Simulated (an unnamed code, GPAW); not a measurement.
# Scissors correction to the electronic dielectric constant of SrWO₄, estimated from one effective oscillator

## What I want to check

SrWO₄ in its tetragonal scheelite phase is a wide-gap crystal used in Raman lasers, where the refractive index matters. The local density approximation (LDA) puts the empty bands of such an oxide too low, and the usual cheap repair moves them all up by one energy Δ. I want to know by how much a shift of 1 eV lowers the electronic dielectric constant for a field along z, using one effective oscillator fixed by two values of the unshifted ε₁.

| quantity | symbol | value | unit | origin |
| --- | --- | --- | --- | --- |
| origin of the cell | cell | relaxed with the unnamed code (semilocal DFT) | – | structure |
| k-point mesh of the calculation | k | 6×6×6 | – | setting of the run |
| Lorentzian broadening of the spectrum | η | 0.1 | eV | setting of the run |
| least direct gap on the mesh | E_g^dir | 4.386 | eV | computed [1] |
| scissors shift | Δ | 1 | eV | chosen condition |
| static ε₁, unshifted, without local fields | ε(0) | 4.1055 | – | computed [2] |
| photon energy below the edge | E_b | 2.181 | eV | chosen condition |
| ε₁ there, unshifted | ε(E_b) | 4.3838 | – | computed [2] |
| static ε₁, unshifted, with local fields (RPA) | ε_LF(0) | 3.465 | – | computed [2] |

[1] Computed: GPAW 26.7.0, DFT, LDA, plane-wave PAW (GPAW data sets), scalar-relativistic, ground state.

[2] Computed: GPAW 26.7.0, DFT, LDA, plane-wave PAW (GPAW data sets), scalar-relativistic, linear-response TDDFT, optical limit.

## From the perturbed orbital to the sum

A static field F along z adds eFz to the energy of an electron. To first order, a filled orbital v takes in an empty orbital c with amplitude −eF⟨c|z|v⟩/E_cv, where E_cv = E_c − E_v. Mixing among filled orbitals cancels in the total. Each admixture gives a dipole 2e²F|⟨c|z|v⟩|²/E_cv. With two spins, N_k k-points and cell volume V, the polarisation is

P = (4e²F/N_kV) Σ |⟨c|z|v⟩|²/E_cv

and ε − 1 = 4πP/F in Gaussian units gives

ε(0) − 1 = (16πe²/N_kV) Σ |⟨c|z|v⟩|²/E_cv

The sum runs over k, v and c. Here F is the average field in the crystal; its variation within the cell, the local field, is neglected for now.

At photon energy E below the edge, 1/E_cv is replaced by the mean of 1/(E_cv − E) and 1/(E_cv + E), which is E_cv/(E_cv² − E²).

## What the shift changes

The scissors operator moves the empty levels but leaves every orbital as it was, so ⟨c|z|v⟩ stays fixed. Only the denominators become E_cv + Δ. The absorption spectrum ε₂ moves up rigidly with its height kept, and each transition's share of ε(0) − 1 is multiplied by E_cv/(E_cv + Δ).

There is a trap in the momentum form. For a local potential |⟨c|z|v⟩|² = ħ²|p_cv|²/(m²E_cv²), with the unshifted E_cv. Putting the shifted energy there as well would turn the factor into its cube and change position matrix elements that must stay fixed.

## One oscillator for all transitions

Now I make the main approximation: every transition sits at one energy E₀. The sum then collapses to

ε(E) − 1 = (ε(0) − 1) E₀²/(E₀² − E²)

I read E₀ from the rise of ε₁ between zero and E_b. This E_b is about half the direct gap, far enough below the edge for the broadening to matter little.

q = (ε(0) − 1)/(ε(E_b) − 1) = (4.1055 − 1)/(4.3838 − 1) = 0.91776

Since q = 1 − E_b²/E₀²,

E₀ = E_b/√(1 − q) = 2.181 eV/√(1 − 0.91776) = 7.61 eV

This lies well above the direct gap, as it should for an average over the whole spectrum. The scaling factor is

f = E₀/(E₀ + Δ) = 7.61 eV/(7.61 eV + 1.000 eV) = 0.8839

and without local fields

ε_Δ(0) = 1 + (4.1055 − 1) × 0.8839 = 3.745

The fall is 0.36. As a guard against a blunder, I put all the strength at the direct gap, where the shift acts most strongly:

ε_min = 1 + (4.1055 − 1) × 4.386/(4.386 + 1.000) = 1 + 13.62/5.386 = 3.529

The estimate lies above this bound, as it must once E₀ exceeds the direct gap.

For the value with local fields I first try the same factor, which assumes that they do not alter the effective oscillator energy:

ε_Δ,LF(0) = 1 + (3.465 − 1) × 0.8839 = 3.179

With n = √ε, the refractive index falls by

−δn/n = 1 − √(3.179/3.465) = 4.2 %

## Against the full sums

The references are computed values from linear response on LDA bands, with the empty bands shifted by the same Δ. The second also includes local fields in the random-phase approximation (RPA).

| quantity | model | reference value | unit | model less reference |
| --- | --- | --- | --- | --- |
| without local fields, against the sum over states with shifted bands | 3.745 | 3.781 (a) | – | −0.036 (−1.0 %) |
| with local fields, against the RPA calculation with shifted bands | 3.179 | 3.246 (a) | – | −0.067 (−2.1 %) |

(a) Full calculation, as in [2].

The percentages flatter me, because most of each dielectric constant was an input. The fall is the real test. Without local fields I get 0.36 against 0.32, too much by about a tenth. With them I get about 0.29 against about 0.22, too much by about three tenths.

**The spread of the transitions.** The sign of the first miss can be shown. Let w be a transition's share of ε(0) − 1, with Σw = 1, and let u = 1/E_cv. The exact sums are

(ε(E_b) − 1)/(ε(0) − 1) = Σ w/(1 − E_b²u²)

(ε_Δ(0) − 1)/(ε(0) − 1) = Σ w/(1 + Δu)

Both summands are convex in u, so each average is at least the function taken at the mean ū. The first function rises with u, so the fit gives 1/E₀ ≥ ū. The second falls with u, so the exact factor is at least 1/(1 + Δū), which is at least f. Dispersion gives the low transitions too much weight for this purpose, and apart from the small effect of broadening, one oscillator can only make ε fall too far.

**The local fields.** The larger second miss comes mostly from reusing f. Write X = ε − 1 and let the local response oppose the field in proportion to the polarisation, with a fixed constant a:

X_LF = X(1 − aX_LF), so X_LF = X/(1 + aX)

For one oscillator X = s/E₀, with s fixed by the matrix elements, and therefore

X_LF = s/(E₀ + as)

The local fields thus enlarge the denominator to which Δ is added. The unshifted values give the enlargement as the ratio 3.1055/2.465. The denominator rises to roughly 9.6 eV and the factor to about 0.91, which lifts the estimate by some 0.05. That is most of the missing 0.067. This is an argument from a one-constant model, but its size fits.

## What I keep

For a 1 eV shift, the electronic dielectric constant along z falls by about 0.3 without local fields and about 0.2 with them. The index then falls by about 3 %, rather than my 4.2 %. The single oscillator is good to about a tenth of the fall in SrWO₄ as long as local fields are left out; with them, the enlarged denominator is needed. It would do worse in a crystal whose strength is divided between a strong peak at the edge and transitions far above it.

The next calculation should take the level shifts from a GW self-energy and then solve the Bethe–Salpeter equation. A shift larger than my chosen 1 eV would lower ε further. The electron–hole attraction would raise it again, so at the same shift I expect a value above the RPA result of 3.246.

Wall times in the study that this comes from, which may hold more runs than are used here (LDA, SrWO4, 12 atoms, k-mesh 6×6×6), all on 1 thread of Intel Xeon Platinum 8375C at 2.90GHz (Ice Lake), shared host:

| program | run | cutoff | runs | wall time |
| --- | --- | --- | --- | --- |
| unnamed code | cell relaxation | 420 eV | 1 | 2 min |

Each time is that of one step. Some steps read the files of earlier runs, which need not all be listed here.

[Starting structures of one or more of these runs were taken from the Materials Project.]
